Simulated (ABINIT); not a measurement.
**Te2W (P6_3/mmc): G0W0 with ABINIT, start to end**

Wanted: ground state, empty states, screening and self-energy for Te2W (P6_3/mmc).

Calculated with ABINIT 10.8.3; PBEsol and many-body steps on it, plane waves.

Report form: the programs' logs are mostly left out.

### 1. Set-up

Symmetry: P6_3/mmc, No. 194, hexagonal system. Conventional cell: a = 3.562 Å, b = 3.562 Å, c = 14.847 Å, α = 90.00°, β = 90.00°, γ = 120.00°. Nearest to Te lie 3 W at 2.73 Å. Nearest to W lie 6 Te at 2.73 Å. Farther neighbours and most contacts between anions are not listed.

Coordinates:

```cif
data_structure
_symmetry_space_group_name_H-M 'P6_3/mmc'
_symmetry_Int_Tables_number 194
_cell_length_a 3.5615
_cell_length_b 3.5615
_cell_length_c 14.8472
_cell_angle_alpha 90.000
_cell_angle_beta 90.000
_cell_angle_gamma 120.000
_cell_volume 163.10
loop_
_atom_site_label
_atom_site_type_symbol
_atom_site_symmetry_multiplicity
_atom_site_Wyckoff_symbol
_atom_site_fract_x
_atom_site_fract_y
_atom_site_fract_z
_atom_site_occupancy
Te1 Te 4 f 0.33333 0.66667 0.87082 1
W1 W 2 c 0.33333 0.66667 0.25000 1
```

The cell and positions are those that the Materials Project relaxed with its own functionals (PBE, PBE+U or r2SCAN), kept fixed. Spin-orbit coupling is left out unless a step names it.

### 2. Ground state

This step: ABINIT 10.8.3; DFT, PBEsol, plane waves, norm-conserving pseudopotentials.

The ground-state density comes first.

The input, run.abi:

```
acell 3*1.0 Angstrom
rprim 
  3.561546647824 -0.000000000006 0.000000000000
  -1.780773323907 3.084389873782 0.000000000000
  0.000000000000 0.000000000000 14.847225700000
ntypat 2
znucl 52 74
natom 6
typat 1 1 1 1 2 2
xred 
  0.333333333333 0.666666666667 0.870815100000
  0.666666666667 0.333333333333 0.129184900000
  0.666666666667 0.333333333333 0.370815100000
  0.333333333333 0.666666666667 0.629184900000
  0.333333333333 0.666666666667 0.250000000000
  0.666666666667 0.333333333333 0.750000000000
pp_dirpath "pseudos"
pseudos "Te.upf, W.upf"
ecut 58
ngkpt 6 6 1
nshiftk 1
shiftk 0 0 0
kptopt 1
chksymbreak 0
nband 69
occopt 1
tolvrs 1e-08
nstep 60
prtwf 0
optforces 0
optstress 0
indata_prefix "in"
outdata_prefix "out"
tmpdata_prefix "tmp"
```

Started as:

```bash
OMP_NUM_THREADS=1 mpirun -n 4 abinit run.abi > log
```

Wall time 4.2 min (4 MPI ranks of Intel Xeon Platinum 8488C (Sapphire Rapids), shared host); peak memory 0.99 GiB.

This step gave:

```yaml
total_energy: -34704.3914 eV
gap: 0.9402 eV
k_of_the_valence_top: 0.3333, 0.3333, 0
k_of_the_conduction_bottom: 0.3333, 0.3333, 0
least_direct_gap: 0.9402 eV
```

The gap is direct, at (0.333, 0.333, 0.000).

### 3. Empty states on the mesh, 3×3×1 mesh, 203 bands

The sums over transitions need many empty states on a uniform mesh; this step solves for them.

run.abi, as its differences from that of step 2:

```diff
@@ -19,3 +19,3 @@
 ecut 58
-ngkpt 6 6 1
+ngkpt 3 3 1
 nshiftk 1
@@ -24,9 +24,10 @@
 chksymbreak 0
-nband 69
-occopt 1
-tolvrs 1e-08
+iscf -2
+irdden 1
+istwfk *1
+nband 203
+nbdbuf 18
+tolwfr 1e-09
 nstep 60
-prtwf 0
-optforces 0
-optstress 0
+prtvol 0
 indata_prefix "in"
```

Started as:

```bash
OMP_NUM_THREADS=1 mpirun -n 3 abinit run.abi > log
```

The job ended after 5.5 min (3 MPI ranks; peak memory 0.65 GiB; 17 min of CPU time).

This step gave:

```
gap                                                           : 0.9402 eV
k of the valence top                                          : 0.3333, 0.3333, 0
k of the conduction bottom                                    : 0.3333, 0.3333, 0
least direct gap                                              : 0.9402 eV
k points computed                                             : 3
lowest point of the top converged band, above the valence top : 39.61 eV
```

On this mesh the gap is 0.940 eV.

### 4. Screening, 3×3×1 mesh, 185 bands, screening to 108.8 eV

The RPA dielectric matrix is built and inverted for each q.

This step: RPA screening on PBEsol, plane waves, norm-conserving pseudopotentials.

run.abi, as its differences from that of step 3:

```diff
@@ -24,10 +24,11 @@
 chksymbreak 0
-iscf -2
-irdden 1
 istwfk *1
-nband 203
-nbdbuf 18
-tolwfr 1e-09
-nstep 60
-prtvol 0
+occopt 1
+irdwfk 1
+optdriver 3
+nband 185
+ecuteps 4
+inclvkb 2
+awtr 1
+symchi 1
 indata_prefix "in"
```

Started as:

```bash
OMP_NUM_THREADS=1 mpirun -n 4 abinit run.abi > log
```

It took 4 min on 4 MPI ranks; peak memory 4.2 GiB; 16 min of CPU time.

This step gave:

* ε∞ with local fields, on this mesh, along the program's q direction: 27.59
* the same without local fields: 32.03
* plasma frequency: 32.38 eV
* plane waves in the screening matrix: 379

Local fields lower ε∞ by 14 %. On a Γ-centred mesh this coarse the value itself is usually too large, while a short band sum pulls it down.

### 5. Self-energy, 3×3×1 mesh, 185 bands, screening to 108.8 eV

The self-energy is evaluated for the states that the input lists, and the levels follow from it, in one-shot runs by the linearised quasiparticle equation.

This step: G0W0 on PBEsol, plane waves, norm-conserving pseudopotentials.

run.abi, as its differences from that of step 4:

```diff
@@ -27,8 +27,17 @@
 irdwfk 1
-optdriver 3
+optdriver 4
 nband 185
+gwcalctyp 0
+ecutsigx 58
+symsigma 1
+nkptgw 2
+kptgw 
+  0.3333333333 0.3333333333 0.0000000000
+  0.0000000000 0.0000000000 0.0000000000
+bdgw 
+  61 64
+  61 64
 ecuteps 4
-inclvkb 2
-awtr 1
-symchi 1
+irdscr 1
+ppmodel 1
 indata_prefix "in"
```

The job ended after 22 s (4 MPI ranks; peak memory 2.4 GiB; 85 s of CPU time).

Numbers from this step:

```
G0W0 gap on the points computed              : 1.438 eV
starting gap on the mesh                     : 0.9402 eV
k of the valence top                         : 0.3333, 0.3333, 0
k of the conduction bottom                   : 0.3333, 0.3333, 0
Z at the valence top                         : 0.78
Z at the conduction bottom                   : 0.776
least direct G0W0 gap on the computed points : 1.438 eV
```

The gap on the mesh goes from 0.94 eV to 1.44 eV, a correction of +0.50 eV.

Limits: finite bands, cutoff and mesh; no spin-orbit coupling; coarse k mesh. v1 is the top filled band, c1 the lowest empty one. The levels before and after the correction (eV, zero at the valence-band top of each column):

|  | conduction bottom | valence top |
| --- | --- | --- |
| Kohn-Sham | 0.94 | 0.00 |
| G0W0 | 1.44 | 0.00 |

|  | level | energy (eV) |
| --- | --- | --- |
| Kohn-Sham | (0.333 0.333 0) v2 | -0.156 |
| Kohn-Sham | (0.333 0.333 0) v1 | 0.000 |
| Kohn-Sham | (0.333 0.333 0) c1-c2 | 0.940 |
| G0W0 | (0.333 0.333 0) v2 | -0.216 |
| G0W0 | (0.333 0.333 0) v1 | 0.000 |
| G0W0 | (0.333 0.333 0) c1-c2 | 1.438 |

### 6. Where the time went

Times are wall times on the hardware named with each run, good to a factor of about two.

| step | time | share | memory (GiB) |
| --- | --- | --- | --- |
| ground state | 4.2 min | 30 % | 0.99 |
| empty states on the mesh | 5.5 min | 39 % | 0.65 |
| screening | 4 min | 28 % | 4.2 |
| self-energy | 22 s | 3 % | 2.4 |

### 7. Outcome

```json
{"PBEsol gap": "0.94 eV, direct", "G0W0 gap on the mesh": "1.44 eV", "GW settings": "3×3×1 mesh, 185 bands, screening to 108.8 eV, Godby-Needs plasmon pole", "known limits": "not at the basis limit; mesh may overstate the screening; no spin-orbit coupling; coarse k mesh"}
```

G0W0 moves the gap on the mesh from 0.94 eV to 1.44 eV (+0.50 eV), with Z of 0.78 and 0.78 at the edges. Local fields lower the RPA ε∞ on this mesh from 32.03 to 27.59; a Γ-centred mesh this coarse tends to raise both, most where the direct gap is narrow, while a short band sum lowers them. Only 2 of the mesh's irreducible points were corrected, so a valley elsewhere could overtake. Bands and cutoff are finite, so the gap is not at the basis limit. The miss can reach some tenths of an eV and take either sign; the mesh is an error of its own. In the G0W0 run levels were corrected at 2 k points alone, so a gap called «on the mesh» is the least over those, and an edge elsewhere would be missed. The 3×3×1 mesh is coarse for this cell, which bears on the long-range parts of exchange and screening. The RPA ε∞ on this mesh reaches over 25; with a narrow direct gap a coarse mesh can overstate it, and the correction is then too small. The many-body steps are scalar-relativistic: spin-orbit coupling is not in them.

[Paths, hosts, dates, memory and timing lines, banners, echoed tables and standing remarks are left out of the program output.]

[Logs are printed without paths, hosts, clocks, repeated set-up lines and the standing remarks that a program may print on its own settings, such as how far it seeks lower states.]

[Runs of the session that timed out or met a known fault of the program may be left out.]

[Hosts, paths, dates, database ids (printed as entryN), source tags and the programs' standing remarks are cut or masked in the printed files.]

[G0W0 gaps are taken among the corrected bands and points alone; a level outside them can change the order at an edge.]

[Where the unnamed code stands beside ABINIT at settings called matched, ABINIT's density can come from a denser mesh and the files from another edition; pairs whose starting gaps differed by over 0.03 eV were left out, so agreement reads better than it is.]
